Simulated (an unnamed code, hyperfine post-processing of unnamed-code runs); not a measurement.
# Fermi-contact shifts in FeCu2GeS4 (Briartite), part 2 of 2

How far does Fe shift the 73Ge, 63Cu and 33S resonances of FeCu2GeS4 (Briartite) at 298 K?

DFT, PBEsol+U, plane-wave PAW, default files, collinear spin, scalar-relativistic.

So far. Step 2 (The ferromagnetic state): Spin density in the ab plane at fractional z = 0.000, with atoms of Ge and Fe within 0.2 Å of it.

## 3. Reversing single moments

Above the ordering point the moments are not free: their couplings set the Weiss constant, which scales every shift. Reversing one ion measures these couplings, and shows at once how much of each shift that ion sends.

The input, input.yaml:

```yaml
crystal:
  lattice:
    - [10.65, 0.0, 0.0]
    - [0.0, 5.325, 0.0]
    - [-2.6625, -2.6625, 5.255]
  atoms:
    - { symbol: Ge, position: [0.25, 0.5000000519, 0.0] }
    - { symbol: Ge, position: [0.75, 0.5000000519, 0.0] }
    - { symbol: Cu, position: [0.3750000126, 0.2499999623, 0.4999999657] }
    - { symbol: Cu, position: [0.8750000126, 0.2499999623, 0.4999999657] }
    - { symbol: Cu, position: [0.1249999874, 0.7499999966, 0.5000000343] }
    - { symbol: Cu, position: [0.6249999874, 0.7499999966, 0.5000000343] }
    - { symbol: Fe, position: [0.0, -3.4e-08, 0.0], spin: -3.4 }
    - { symbol: Fe, position: [0.5, -3.4e-08, 0.0], spin: 3.4 }
    - { symbol: S, position: [0.4353682823, 0.3866103091, 0.2573468514] }
    - { symbol: S, position: [0.9353682823, 0.3866103091, 0.2573468514] }
    - { symbol: S, position: [0.3066948532, 0.6133896658, 0.7426530752] }
    - { symbol: S, position: [0.8066948532, 0.6133896658, 0.7426530752] }
    - { symbol: S, position: [0.1933051468, 0.8707365906, 0.2573469248] }
    - { symbol: S, position: [0.6933051468, 0.8707365906, 0.2573469248] }
    - { symbol: S, position: [0.0646317177, 0.1292634577, 0.7426531486] }
    - { symbol: S, position: [0.5646317177, 0.1292634577, 0.7426531486] }
magnetization:
  spin_polarized: true
kpoints:
  mp_grid: { grid: [3, 5, 5] }
scf:
  lower_state_search: "off"
  occupations: { method: fermi_dirac, width: 0.02 }
hamiltonian:
  xc: pbesol
  hubbard: [{ species: Fe, l: d, u_eff: 4 }]
output:
  efg:
    contact_densities: true
    quadrupole_moments_barn: { Ge: -0.196, Cu: -0.22, S: -0.0694 }
  forces: false
```

The run is started by

```console
> dft run input.yaml --threads 4 --pin off --max-ram 8192MiB --backend cpu --events-out ev --progress --plain --runs-dir out
```

The program printed:

```text
[a pick of lines, long numbers rounded; other set-up, energy and force rows are left out]
[...]
atom   1  Ge V_zz =    +0.198168   η = 0.1806   by run symmetry: allowed   C_q = -0.9392 MHz
[...]
atom   2  Ge V_zz =    +0.198168   η = 0.1806   by run symmetry: allowed   C_q = -0.9392 MHz
[...]
atom   3  Cu V_zz =    -1.075868   η = 0.0427   by run symmetry: allowed   C_q = +5.7232 MHz
[...]
atom   4  Cu V_zz =    -1.075868   η = 0.0427   by run symmetry: allowed   C_q = +5.7232 MHz
[...]
atom   5  Cu V_zz =    -1.075868   η = 0.0427   by run symmetry: allowed   C_q = +5.7232 MHz
[...]
atom   6  Cu V_zz =    -1.075868   η = 0.0427   by run symmetry: allowed   C_q = +5.7232 MHz
[...]
atom   7  Fe V_zz =   -15.529397   η = 0.0089   by run symmetry: allowed
[...]
atom   8  Fe V_zz =   -15.529397   η = 0.0089   by run symmetry: allowed
[...]
atom   9  S  V_zz =   +12.196495   η = 0.0540   by run symmetry: allowed   C_q = -20.4668 MHz
[...]
atom  10  S  V_zz =   +12.196495   η = 0.0540   by run symmetry: allowed   C_q = -20.4668 MHz
[...]
atom  11  S  V_zz =   +12.200696   η = 0.0531   by run symmetry: allowed   C_q = -20.4738 MHz
[...]
atom  12  S  V_zz =   +12.200696   η = 0.0531   by run symmetry: allowed   C_q = -20.4738 MHz
[...]
atom  13  S  V_zz =   +12.200696   η = 0.0531   by run symmetry: allowed   C_q = -20.4738 MHz
[...]
atom  14  S  V_zz =   +12.200696   η = 0.0531   by run symmetry: allowed   C_q = -20.4738 MHz
[...]
atom  15  S  V_zz =   +12.196495   η = 0.0540   by run symmetry: allowed   C_q = -20.4668 MHz
[...]
atom  16  S  V_zz =   +12.196495   η = 0.0540   by run symmetry: allowed   C_q = -20.4668 MHz
[...]
Occupation matrices written to <dir>
```

Elapsed: 62 s, on 4 threads of Arm Neoverse V1, shared host; peak memory 1.8 GiB; 4 min of CPU time.

The parallel state has -50841.5757 eV at zero smearing. Each flip reverses one ion with all its periodic images. It gives an energy and, by half the change of the contact field, the share of that set of ions in each shift at 298 K (ppm; atoms of one site can get unlike shares):

```tsv
atom reversed	energy (eV)	change (meV)	Ge	Cu	S
Fe7	-50841.5911	-15.4	655	4310 / 9960	4320 / 4580 / 12900 / 13200
```

In mean-field theory Θ = ΔE (S + 1) / (6 S k_B): Θ = -45 K. Couplings between an ion and its own images are missing, and in this cell images lie no farther than 1.2 times the shortest distance between magnetic ions, so couplings that may matter are lost and this Θ is not relied on. Θ = 0 is used for the shifts.

## 4. Cost against result

Spin transfer to the ligands hangs on how far the functional delocalises the open shell, so other levels show how much the fields depend on it.

Contact fields (T) with all moments parallel; times on 4 threads of Arm Neoverse V1, shared host.

```tsv
level	moment (μB)	time	Ge	Cu	S
PBEsol +U Fe 4 eV	8.00	1.9 min	0.291	3.17	3.89
PBEsol +U Fe 1 eV	8.00	1.7 min	-7.86	4.01	4.77
LDA +U Fe 3 eV	8.00	1.9 min	-1.75	3.84	4.18
```

## 5. Shifts at temperature

The shift is δ = B · g μB (S + 1) / (3 k_B (T − Θ)) with g = 2; at 298 K and Θ = 0 K one tesla gives 4508 ppm. The anisotropy is a sum over point dipoles on the Fe ions, scaled alike; on atoms bound to Fe, spin in their own p shell adds an anisotropy that this leaves out.

```tsv
site	nucleus	δ_iso (ppm)	with the calculated Θ	reduced anisotropy (ppm)	asymmetry
Ge	73Ge	1310	1140	-810	0.00
Cu	63Cu	14300	12400	469	0.00
S	33S	17500	15200	2350	0.08
```

The reduced anisotropy is δ_zz − δ_iso, with zz the principal value farthest from δ_iso. The Weiss constant adds its own doubt: exchange couplings from semilocal functionals with a U can miss even their sign, and a Θ lower by 100 K would lower every shift by 25 %.

## 6. A run that failed

One trial run was spoilt on purpose (fixed occupations whatever the gap).

input.yaml: that of step 3 with these lines changed.

```diff
@@ -12,4 +12,4 @@
     - { symbol: Cu, position: [0.6249999874, 0.7499999966, 0.5000000343] }
-    - { symbol: Fe, position: [0.0, -3.4e-08, 0.0], spin: -3.4 }
-    - { symbol: Fe, position: [0.5, -3.4e-08, 0.0], spin: 3.4 }
+    - { symbol: Fe, position: [0.0, -3.4e-08, 0.0], spin: 4.0 }
+    - { symbol: Fe, position: [0.5, -3.4e-08, 0.0], spin: 4.0 }
     - { symbol: S, position: [0.4353682823, 0.3866103091, 0.2573468514] }
@@ -28,3 +28,4 @@
   lower_state_search: "off"
-  occupations: { method: fermi_dirac, width: 0.02 }
+  occupations: { method: fixed }
+  max_iter: 100
 hamiltonian:
@@ -36,2 +37,2 @@
     quadrupole_moments_barn: { Ge: -0.196, Cu: -0.22, S: -0.0694 }
-  forces: false
+  forces: true
```

The program printed:

```text
Error: inconsistent input (scf.occupations.method, magnetization): a σ = 0 step fill (method: fixed, or a smearing width below the step floor) with no hard lock on the total moment puts the same N_el/2 bands in each spin channel, which gives a total moment of zero, but the starting moments sum to +8.0000 μB; make the starting moments (crystal.atoms[].spin / magnetization.per_species / magnetization.initial_magnetization) sum to zero, or set magnetization.spin_locking.lock_magnetization: hard with an even integer magnetization.initial_magnetization, or use a smearing method with a finite width, such as fermi_dirac
```

Elapsed: 0.13 s, on 4 threads; peak memory 0.1 GiB.

The program refused it. It gives no fields.

## 7. Outcome

```json
{"spin of Fe": "2.00", "Weiss constant, mean field (rough, not used)": "-45 K", "73Ge contact shift at 298 K, Θ = 0 K": "1310 ppm", "63Cu contact shift at 298 K, Θ = 0 K": "14300 ppm", "33S contact shift at 298 K, Θ = 0 K": "17500 ppm"}
```

What this shows: At 298 K the Fe moments shift 73Ge on Ge by 1310 ppm, 63Cu on Cu by 14300 ppm and 33S on S by 17500 ppm, scaled with a pure Curie law. No measured Weiss constant is at hand, and the one from single flips is too rough to scale with, so the shifts are given for a pure Curie law; each 30 K of Θ would move them by about 10 %. The flip reverses only 2 of the 4 nearest couplings; if all are alike and farther ones are small, Θ would be near -89 K, and at 298 K every shift would be 0.77 times the value at Θ = 0. The calculated Θ of -45 K would multiply them by 0.87. Over the levels shown that keep the moment, the field at Ge runs from -7.86 T (PBEsol +U Fe 1 eV) to 0.291 T (PBEsol +U Fe 4 eV); among the sites in the table it changes sign at Ge. On Ge the levels differ even in sign, so neither size nor sign of that shift is settled. 1 further run of this session (trial settings, or flips that did not finish) is not shown. All this holds only well above the ordering temperature and the strongest exchange, neither of which is computed. The orbital (chemical) shift and the pseudocontact shift from g anisotropy are not included. The moment is taken as spin only; Fe in this state can carry an orbital part, which raises the real effective moment. For anions bound to the magnetic ion the point-dipole anisotropy lacks the spin in their own p orbitals, and their lines are broad and relax fast. The dipole sum is for a spherical crystallite; bulk susceptibility, which broadens real lines, and quadrupolar couplings are left out.

[Logs are printed without paths, hosts, clocks, repeated set-up lines and the standing remarks that a program may print on its own settings, such as how far it seeks lower states.]

[Hosts, paths, dates, database ids (printed as entryN), source tags and the programs' standing remarks are cut or masked in the printed files.]
